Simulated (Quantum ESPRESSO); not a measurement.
# CsCl (Pm-3m): modes at Γ and the response to a field

Aim: the zone-centre modes of CsCl (Pm-3m).

Main program and level: Quantum ESPRESSO 7.5; DFT LDA, scalar-relativistic, plane waves, PseudoDojo norm-conserving pseudopotentials.

### Step 1. Set-up

Symmetry: Pm-3m, No. 221, cubic system. The conventional cell has a = 4.123 Å, b = 4.123 Å, c = 4.123 Å, α = 90.00°, β = 90.00°, γ = 90.00°. Nearest to Cs lie 8 Cl at 3.57 Å. Nearest to Cl lie 8 Cs at 3.57 Å. Farther neighbours and most contacts between anions are not listed.

Structure file:

```
Cs Cl
1.0
     4.12300    0.00000    0.00000
     0.00000    4.12300    0.00000
     0.00000    0.00000    4.12300
Cs Cl
1 1
Direct
  0.00000 0.00000 0.00000
  0.50000 0.50000 0.50000
```

### Step 2. A first look

Before anything dear is run, a loose run with smearing shows whether this is a metal and how far the cell is from rest.

Contents of probe.in:

```
&CONTROL
  calculation = 'scf'
  prefix      = 'x'
  outdir      = './tmp'
  pseudo_dir  = './pseudo'
  tprnfor     = .true.
  tstress     = .true.
  verbosity   = 'high'
/
&SYSTEM
  ibrav       = 1
  celldm(1)   = 7.79134081
  nat         = 2
  ntyp        = 2
  ecutwfc     = 56.0
  occupations = 'smearing'
  smearing    = 'gaussian'
  degauss     = 0.01
/
&ELECTRONS
  conv_thr         = 1.0d-07
  mixing_beta      = 0.7
  electron_maxstep = 100
/
ATOMIC_SPECIES
 Cs    132.9055  Cs.upf
 Cl     35.4500  Cl.upf
ATOMIC_POSITIONS crystal
 Cs     0.000000000   0.000000000   0.000000000
 Cl     0.500000000   0.500000000   0.500000000
K_POINTS automatic
 4 4 4 0 0 0
```

Started as:

```bash
$ OMP_NUM_THREADS=1 mpirun -n 4 pw.x -nk 4 -in probe.in > probe.out
```

Output:

```text
[banners, grids, parts of the stress and lines that vanish by symmetry left out]
Program PWSCF v.7.5
     bravais-lattice index     =            1
     lattice parameter (alat)  =       7.7913  a.u.
[...]
kinetic-energy cutoff     =      56.0000  Ry
     charge density cutoff     =     224.0000  Ry
     scf convergence threshold =      1.0E-07
[...]
Exchange-correlation= SLA  PW   NOGX NOGC
                           (   1   4   0   0   0   0   0)
[...]
48 Sym. Ops., with inversion, found
[...]
(     0          1          0      )
                  (     0          0          1      )
[...]
(  0.0000000  1.0000000  0.0000000 )
                  (  0.0000000  0.0000000  1.0000000 )
[...]
(     0         -1          0      )
                  (     0          0          1      )
[...]
(  0.0000000 -1.0000000  0.0000000 )
[...]
(     0          0          1      )
                  (     1          0          0      )
[...]
( -1.0000000  0.0000000  0.0000000 )
                  (  0.0000000  1.0000000  0.0000000 )
[...]
number of k points=    10  Gaussian smearing, width (Ry)=  0.0100
[...]
End of self-consistent calculation
[...]
the Fermi energy is     6.1895 ev
!    total energy              =     -79.96968081 Ry
[...]
convergence has been achieved in   6 iterations
[...]
atom    1 type  1   force =     0.00000000    0.00000000    0.00000000
     atom    2 type  2   force =     0.00000000    0.00000000    0.00000000
[...]
Total force =     0.000000     Total SCF correction =     0.000000
[...]
total   stress  (Ry/bohr**3)                   (kbar)     P=      -21.34
[...]
XML data file, charge density, pseudopotentials, collected wavefunctions

   JOB DONE.
```

Run time: 3.1 s. Hardware: 4 MPI ranks of Intel Xeon Platinum 8488C (Sapphire Rapids), shared host; 11 s of CPU time.

Numbers from this step:

- volume per atom: 35.04 Å³
- pressure: -2.134 GPa
- gap on the k-mesh: 4.845 eV

A gap of 4.8 eV opens on this mesh, so the crystal is taken as an insulator; the start stands at -2.1 GPa.

### Step 3. Relaxing the cell and atoms

The relaxation runs at a cutoff a fifth above that of the response, since stress converges more slowly with the basis than frequencies do. Forces and stress are brought to rest with tight thresholds.

Contents of relax.in:

```
&CONTROL
  calculation   = 'vc-relax'
  prefix        = 'x'
  outdir        = './tmp'
  pseudo_dir    = './pseudo'
  tprnfor       = .true.
  tstress       = .true.
  forc_conv_thr = 2.0d-05
  etot_conv_thr = 1.0d-07
  nstep         = 40
/
&SYSTEM
  ibrav       = 1
  celldm(1)   = 7.79134081
  nat         = 2
  ntyp        = 2
  ecutwfc     = 67
  occupations = 'fixed'
  nbnd        = 10
/
&ELECTRONS
  conv_thr         = 1.0d-11
  mixing_beta      = 0.7
  electron_maxstep = 100
/
&IONS
/
&CELL
  press_conv_thr = 0.2
/
ATOMIC_SPECIES
 Cs    132.9055  Cs.upf
 Cl     35.4500  Cl.upf
ATOMIC_POSITIONS crystal
 Cs     0.000000000   0.000000000   0.000000000
 Cl     0.500000000   0.500000000   0.500000000
K_POINTS automatic
 6 6 6 0 0 0
```

Started as:

```bash
$ OMP_NUM_THREADS=1 mpirun -n 4 pw.x -nk 4 -in relax.in > relax.out
```

Output:

```text
[banners, grids, parts of the stress and lines that vanish by symmetry left out]
[banner, memory and clock lines left out]
Program PWSCF v.7.5

[...]
kinetic-energy cutoff     =      67.0000  Ry
     charge density cutoff     =     268.0000  Ry
     scf convergence threshold =      1.0E-11
[...]
energy convergence thresh.=      1.0E-07
     force convergence thresh. =      2.0E-05
     press convergence thresh. =      2.0E-01
     Exchange-correlation= SLA  PW   NOGX NOGC
                           (   1   4   0   0   0   0   0)
[...]
48 Sym. Ops., with inversion, found
[...]
number of k points=    20
[...]
c_bands:  2 eigenvalues not converged
[...]
End of self-consistent calculation
[...]
highest occupied, lowest unoccupied level (ev):     2.7662    7.6123
!    total energy              =     -79.96978922 Ry
[...]
convergence has been achieved in   9 iterations
[...]
atom    1 type  1   force =     0.00000000    0.00000000    0.00000000
     atom    2 type  2   force =     0.00000000    0.00000000    0.00000000
     Total force =     0.000000     Total SCF correction =     0.000000
[...]
total   stress  (Ry/bohr**3)                   (kbar)     P=      -21.20
[...]
number of bfgs steps    =   0
[...]
CELL_PARAMETERS (alat=  7.79134081)
[...]
ATOMIC_POSITIONS (crystal)
Cs               0.0000000000        0.0000000000        0.0000000000
Cl               0.5000000000        0.5000000000        0.5000000000
[...]
New effective cutoffs (rho, wfc):  269.22   67.45
[...]
End of self-consistent calculation
[...]
highest occupied, lowest unoccupied level (ev):     2.8610    7.7568
!    total energy              =     -79.97049852 Ry
[...]
convergence has been achieved in   7 iterations
[...]
atom    1 type  1   force =     0.00000000    0.00000000    0.00000000
     atom    2 type  2   force =     0.00000000    0.00000000    0.00000000
     Total force =     0.000000     Total SCF correction =     0.000000
[...]
total   stress  (Ry/bohr**3)                   (kbar)     P=      -19.76
[...]
number of bfgs steps    =   1
[...]
WARNING: bfgs curvature condition failed, Theta= 0.865
[...]
CELL_PARAMETERS (alat=  7.79134081)
[...]
ATOMIC_POSITIONS (crystal)
Cs               0.0000000000        0.0000000000        0.0000000000
Cl               0.5000000000        0.5000000000        0.5000000000
[...]
New effective cutoffs (rho, wfc):  272.17   68.19
[...]
End of self-consistent calculation
[...]
highest occupied, lowest unoccupied level (ev):     3.0067    7.9790
!    total energy              =     -79.97145574 Ry
[...]
convergence has been achieved in   8 iterations
[...]
atom    1 type  1   force =     0.00000000    0.00000000    0.00000000
     atom    2 type  2   force =     0.00000000    0.00000000    0.00000000
     Total force =     0.000000     Total SCF correction =     0.000000
[...]
total   stress  (Ry/bohr**3)                   (kbar)     P=      -17.39
[...]
number of bfgs steps    =   2
[...]
CELL_PARAMETERS (alat=  7.79134081)
[...]
ATOMIC_POSITIONS (crystal)
[...]
New effective cutoffs (rho, wfc):  276.67   69.32
[...]
End of self-consistent calculation
[...]
total   stress  (Ry/bohr**3)                   (kbar)     P=       -6.04
[...]
number of bfgs steps    =   4
[...]
CELL_PARAMETERS (alat=  7.79134081)
[...]
ATOMIC_POSITIONS (crystal)
[...]
New effective cutoffs (rho, wfc):  289.35   72.49
[...]
c_bands:  1 eigenvalues not converged
[...]
highest occupied, lowest unoccupied level (ev):     3.8927    8.8809
!    total energy              =     -79.97396212 Ry
[...]
convergence has been achieved in   8 iterations
[...]
atom    1 type  1   force =     0.00000000    0.00000000    0.00000000
     atom    2 type  2   force =     0.00000000    0.00000000    0.00000000
     Total force =     0.000000     Total SCF correction =     0.000000
[...]
total   stress  (Ry/bohr**3)                   (kbar)     P=        0.96
[...]
number of bfgs steps    =   5
[...]
CELL_PARAMETERS (alat=  7.79134081)
[...]
ATOMIC_POSITIONS (crystal)
[...]
New effective cutoffs (rho, wfc):  288.56   72.30
[...]
highest occupied, lowest unoccupied level (ev):     3.8511    8.8463
!    total energy              =     -79.97396738 Ry
[...]
convergence has been achieved in   8 iterations
[...]
atom    1 type  1   force =     0.00000000    0.00000000    0.00000000
     atom    2 type  2   force =     0.00000000    0.00000000    0.00000000
     Total force =     0.000000     Total SCF correction =     0.000000
[...]
total   stress  (Ry/bohr**3)                   (kbar)     P=       -0.05
[...]
number of bfgs steps    =   6
[...]
CELL_PARAMETERS (alat=  7.79134081)
[...]
ATOMIC_POSITIONS (crystal)
[...]
New effective cutoffs (rho, wfc):  288.61   72.31
[...]
End of self-consistent calculation
[...]
highest occupied, lowest unoccupied level (ev):     3.8533    8.8481
!    total energy              =     -79.97396740 Ry
[...]
convergence has been achieved in   5 iterations
[...]
atom    1 type  1   force =     0.00000000    0.00000000    0.00000000
     atom    2 type  2   force =     0.00000000    0.00000000    0.00000000
     Total force =     0.000000     Total SCF correction =     0.000000
[...]
total   stress  (Ry/bohr**3)                   (kbar)     P=       -0.00
[...]
bfgs converged in   8 scf cycles and   7 bfgs steps
[...]
End of BFGS Geometry Optimization
     Final enthalpy           =     -79.9739673982 Ry
     File ./tmp/x.bfgs deleted, as requested
[...]
CELL_PARAMETERS (alat=  7.79134081)
[...]
ATOMIC_POSITIONS (crystal)
Cs               0.0000000000        0.0000000000        0.0000000000
Cl               0.5000000000        0.5000000000        0.5000000000
[...]
Final scf calculation at the relaxed structure.
[...]
kinetic-energy cutoff     =      67.0000  Ry
     charge density cutoff     =     268.0000  Ry
     scf convergence threshold =      1.0E-13
[...]
press convergence thresh. =      2.0E-01
     Exchange-correlation= SLA  PW   NOGX NOGC
                           (   1   4   0   0   0   0   0)
[...]
48 Sym. Ops., with inversion, found
[...]
number of k points=    20
[...]
c_bands:  1 eigenvalues not converged
     c_bands:  2 eigenvalues not converged
     c_bands:  1 eigenvalues not converged
     c_bands:  1 eigenvalues not converged
     c_bands:  1 eigenvalues not converged
[...]
End of self-consistent calculation
[...]
highest occupied, lowest unoccupied level (ev):     3.8533    8.8481
!    total energy              =     -79.97396153 Ry
[...]
convergence has been achieved in  11 iterations
[...]
atom    1 type  1   force =     0.00000000    0.00000000    0.00000000
     atom    2 type  2   force =     0.00000000    0.00000000    0.00000000
     Total force =     0.000000     Total SCF correction =     0.000000
[...]
total   stress  (Ry/bohr**3)                   (kbar)     P=       -0.01
[...]
XML data file, charge density, pseudopotentials, collected wavefunctions
```

Elapsed: 29 s, on 4 MPI ranks.

Relaxation path:

```csv
step,energy less that of the first step (eV),largest force (eV/Å),pressure (GPa),volume (Å³)
1,0.0000,0.0000,-2.12,70.09
2,-0.0097,0.0000,-1.98,69.33
3,-0.0227,0.0000,-1.74,68.21
4,-0.0387,0.0000,-1.34,66.55
5,-0.0537,0.0000,-0.60,64.11
6,-0.0568,0.0000,0.10,62.23
7,-0.0568,0.0000,-0.01,62.48
8,-0.0568,0.0000,0.00,62.47
9,-0.0568,0.0000,0.00,62.47
```

```csv
"conventional cell, symmetrised",before,after,change
a (Å),4.123,3.968,-3.8 %
b (Å),4.123,3.968,-3.8 %
c (Å),4.123,3.968,-3.8 %
volume (Å³/atom),35.04,31.23,-10.9 %
```

The relaxed structure:

```
Cs Cl
1.0
     3.96780    0.00000    0.00000
     0.00000    3.96780    0.00000
     0.00000    0.00000    3.96780
Cs Cl
1 1
Direct
  0.00000 0.00000 0.00000
  0.50000 0.50000 0.50000
```

The last row of the table of steps is pw.x's closing run on a basis chosen anew for the final cell, so its energy can jump.

Read from the output:

| Property | Result |
| --- | --- |
| volume per atom | 31.23 Å³ |
| pressure | -0.001 GPa |
| gap on the k-mesh | 4.995 eV |

The volume changes by -10.9 % from the cell with which this run began.

### Step 4. Self-consistent run for the response

Perturbation theory inherits every error of the wavefunctions, so the threshold is set near the limit of the arithmetic. With a gap, occupations are fixed, which also allows the response to an electric field.

Contents of scf.in:

```
&CONTROL
  calculation = 'scf'
  prefix      = 'x'
  outdir      = './tmp'
  pseudo_dir  = './pseudo'
  tprnfor     = .true.
  tstress     = .true.
/
&SYSTEM
  ibrav       = 1
  celldm(1)   = 7.49805511
  nat         = 2
  ntyp        = 2
  ecutwfc     = 56.0
  occupations = 'fixed'
  nbnd        = 10
/
&ELECTRONS
  conv_thr         = 1.0d-12
  mixing_beta      = 0.7
  electron_maxstep = 100
/
ATOMIC_SPECIES
 Cs    132.9055  Cs.upf
 Cl     35.4500  Cl.upf
ATOMIC_POSITIONS crystal
 Cs     0.000000000   0.000000000   0.000000000
 Cl     0.500000000   0.500000000   0.500000000
K_POINTS automatic
 6 6 6 0 0 0
```

Started as:

```bash
$ OMP_NUM_THREADS=1 mpirun -n 4 pw.x -nk 4 -in scf.in > scf.out
```

Output:

```text
[banners, grids, parts of the stress and lines that vanish by symmetry left out]
[banner, memory and clock lines left out]
Program PWSCF v.7.5

[...]
kinetic-energy cutoff     =      56.0000  Ry
     charge density cutoff     =     224.0000  Ry
     scf convergence threshold =      1.0E-12
[...]
Exchange-correlation= SLA  PW   NOGX NOGC
                           (   1   4   0   0   0   0   0)
[...]
48 Sym. Ops., with inversion, found
[...]
number of k points=    20
[...]
End of self-consistent calculation
[...]
highest occupied, lowest unoccupied level (ev):     3.8536    8.8481
!    total energy              =     -79.97389389 Ry
[...]
convergence has been achieved in   9 iterations
[...]
atom    1 type  1   force =     0.00000000    0.00000000    0.00000000
     atom    2 type  2   force =     0.00000000    0.00000000    0.00000000
     Total force =     0.000000     Total SCF correction =     0.000000
[...]
total   stress  (Ry/bohr**3)                   (kbar)     P=       -0.21
[...]
XML data file, charge density, pseudopotentials, collected wavefunctions
```

Run time: 3.5 s. Hardware: 4 MPI ranks; 13 s of CPU time.

Numbers from this step:

| Property | Result |
| --- | --- |
| pressure | -0.021 GPa |

The cell stands at -0.021 GPa, close enough for phonons.

(Part 1 of 2 ends here.)

[Host names and launcher messages were left out of these logs when they were recorded.]

[Logs are printed without paths, hosts, clocks, repeated set-up lines and the standing remarks that a program may print on its own settings, such as how far it seeks lower states.]

[Hosts, paths, dates, database ids (printed as entryN), source tags and the programs' standing remarks are cut or masked in the printed files.]
